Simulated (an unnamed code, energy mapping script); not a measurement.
**Spin model of EuO from collinear orders**

Aim: the exchange couplings of EuO from the energies of a few collinear orders, and the ordering temperature that they give.

Calculated with the unnamed code; PBE0; plane waves, collinear spin, no spin–orbit coupling.

This is a report of a sequence of runs, with most program output left out.

**1. Starting point**

It takes space group Fm-3m (No. 225, cubic). Conventional cell: a = 5.144 Å, b = 5.144 Å, c = 5.144 Å, α = 90.00°, β = 90.00°, γ = 90.00°. Eu has 6 O at 2.57 Å nearest. Nearest to O lie 6 Eu at 2.57 Å. Farther neighbours and most contacts between anions are not listed.

Exact exchange localises the open shell without a U to choose, and it is dear.

**2. Parallel start in cell A (4 atoms)**

Each cell gets its own parallel run on the same mesh, so that most of the mesh error cancels in the differences.

input.yaml reads:

```yaml
crystal:
  lattice:
    - [0.0, -2.57195, -2.57195]
    - [-2.57195, 0.0, -2.57195]
    - [2.57195, 2.57195, -5.1439]
  atoms:
    - { symbol: Eu, position: [0.5, 0.5, 0.5], spin: 7.0 }
    - { symbol: Eu, position: [0.0, 0.0, 0.0], spin: 7.0 }
    - { symbol: O, position: [0.75, 0.75, 0.75] }
    - { symbol: O, position: [0.25, 0.25, 0.25] }
magnetization:
  spin_polarized: true
kpoints:
  mp_grid: { grid: [6, 6, 6] }
hamiltonian:
  xc: pbe0
scf:
  occupations: { method: fermi_dirac, width: 0.05 }
output:
  eigenvalues: true
```

On the command line:

```sh
$ dft run input.yaml --threads 4 --pin off --max-ram 8192MiB --backend cpu --events-out ev --progress --plain --runs-dir out
```

Elapsed: 91 s, on 4 threads of Arm Neoverse V1, shared host; peak memory 2.5 GiB.

Spin moment in the sphere by atom:

```
atom  spin moment in the sphere (μB)
 Eu1                            6.78
 Eu2                            6.78
  O3                           -0.07
  O4                           -0.07
```

The run ends ferromagnetic.

**3. Compensated +− start in cell A (4 atoms)**

This order reverses 6 of the 12 neighbours at 3.64 Å and 6 of the 6 neighbours at 5.14 Å, counted for an average magnetic atom.

Edit input.yaml of step 2 so:

```diff
@@ -7,3 +7,3 @@
     - { symbol: Eu, position: [0.5, 0.5, 0.5], spin: 7.0 }
-    - { symbol: Eu, position: [0.0, 0.0, 0.0], spin: 7.0 }
+    - { symbol: Eu, position: [0.0, 0.0, 0.0], spin: -7.0 }
     - { symbol: O, position: [0.75, 0.75, 0.75] }
```

Run time: 91 s. Hardware: 4 threads; peak memory 2.5 GiB; 5.6 min of CPU time.

Spin moment in the sphere by atom:

```
atom  spin moment in the sphere (μB)
 Eu1                            6.77
 Eu2                           -6.77
  O3                            0.00
  O4                            0.00
```

The run ends antiferromagnetic, 18.75 meV a magnetic atom above the parallel order of its cell.

**4. Parallel start in cell B (4 atoms)**

The parallel order again, as the reference for this cell.

This run holds the same structure in another cell (c 6.300 → 5.144 Å, α 73.2 → 90.0°, β 73.2 → 90.0°, γ 60.0 → 90.0°).

input.yaml, the sections that differ from step 3:

```yaml
crystal:
  lattice:
    - [0.0, -2.57195, -2.57195]
    - [0.0, 2.57195, -2.57195]
    - [5.1439, 0.0, 0.0]
  atoms:
    - { symbol: Eu, position: [0.5, 0.5, 0.5], spin: 7.0 }
    - { symbol: Eu, position: [0.0, 0.0, 0.0], spin: 7.0 }
    - { symbol: O, position: [0.5, 0.5, 0.0] }
    - { symbol: O, position: [0.0, 0.0, 0.5] }
kpoints:
  mp_grid: { grid: [5, 5, 4] }
# magnetization, hamiltonian, scf, output: as in step 3
```

Elapsed: 48 s, on 4 threads; peak memory 1.5 GiB; 2.9 min of CPU time.

The run ends ferromagnetic. For each magnetic atom its energy differs from the parallel run of the first cell by 1.11 meV, an error that one common reference would have brought in.

**5. Compensated +− start in cell B (4 atoms)**

This order reverses 8 of the 12 neighbours at 3.64 Å and 0 of the 6 neighbours at 5.14 Å, counted for an average magnetic atom.

Edit input.yaml of step 4 so:

```diff
@@ -7,3 +7,3 @@
     - { symbol: Eu, position: [0.5, 0.5, 0.5], spin: 7.0 }
-    - { symbol: Eu, position: [0.0, 0.0, 0.0], spin: 7.0 }
+    - { symbol: Eu, position: [0.0, 0.0, 0.0], spin: -7.0 }
     - { symbol: O, position: [0.5, 0.5, 0.0] }
```

It took 48 s on 4 threads; peak memory 1.5 GiB; 2.9 min of CPU time.

The run ends antiferromagnetic, 19.51 meV a magnetic atom above the parallel order of its cell.

**6. From energies to couplings**

Each energy difference is a sum of couplings weighted by the pairs that the order reverses. A few near shells are fitted to the differences by least squares. Energies are those extrapolated to zero occupation width, not the free energies F.

The orders that converged (zero: parallel moments in the same cell):

```
                   order  atoms  energy (meV a magnetic atom)  moments (μB)  moments kept as typed  opposed neighbours at 3.64, 5.14 Å
      parallel in cell A      4                          0.00          6.78                    yes                                0, 0
compensated +− in cell A      4                         18.75          6.77                    yes                                6, 6
      parallel in cell B      4                          0.00          6.78                    yes                                0, 0
compensated +− in cell B      4                         19.51          6.77                    yes                                8, 0
```

The Heisenberg fit (each pair counts twice, positive J is ferromagnetic):

```
 pair  distance (Å)  neighbours  J (meV)
Eu–Eu          3.64          12     1.22
Eu–Eu          5.14           6    0.343
```

These orders cannot tell some unfitted shells from fitted ones: the value at 3.64 Å holds J(3.64) + 2 J(6.30) + 2 J(8.13); other unfitted shells add to the values wholly or in part. No temperature is drawn.

**7. Beside the first set of runs**

The first set of orders, under PBE+U (6 eV), took 96 s of CPU time summed over its finished orders (seed run apart), these 17 min.

```
        quantity  this set  first set
J at 3.64 Å, meV      1.22       1.29
J at 5.14 Å, meV     0.343      0.369
```

The coupling that led in the first set goes from 1.29 to 1.22 meV.

**8. Summary of results**

```yaml
lowest_order_tried: parallel
largest_fitted_value_a_combination_of_shells_eu_eu_at_3p64_a: 1.22 meV
```

**Reading.** Of the orders tried, EuO prefers parallel moments under PBE0. Orders that were not tried, spirals among them, may lie lower. The coupling at 3.64 Å is 0.95 times that of the first set, at 11 times the CPU time. The largest fitted value is 1.2 meV, at 3.64 Å. It is a combination of shells that these orders cannot split, so neither its size nor its sign can be laid on that pair alone. The orders also reverse pairs at 6.30 Å, which are not fitted, so the fitted values hold their part too. No fitted order reverses the pairs at 7.27 Å, so their coupling is unknown and is set to zero in the model. 2 energy differences fix 2 couplings with none to spare, so the fit tests nothing. In the fitted orders moments change by up to 0.19 % against the parallel run of the same cell, so their size stays put. With a near shell that the orders cannot separate, no temperature is given.

[Logs and program files are shortened in this print: banners, set-up blocks, solver, clock and traceback lines can be left out without a mark of their own.]

[Logs are printed without paths, hosts, clocks, repeated set-up lines and the standing remarks that a program may print on its own settings, such as how far it seeks lower states.]

[Hosts, paths, dates, database ids (printed as entryN), source tags and the programs' standing remarks are cut or masked in the printed files.]

[Where a cell is said to come from a database of computed structures, the database is the Materials Project.]
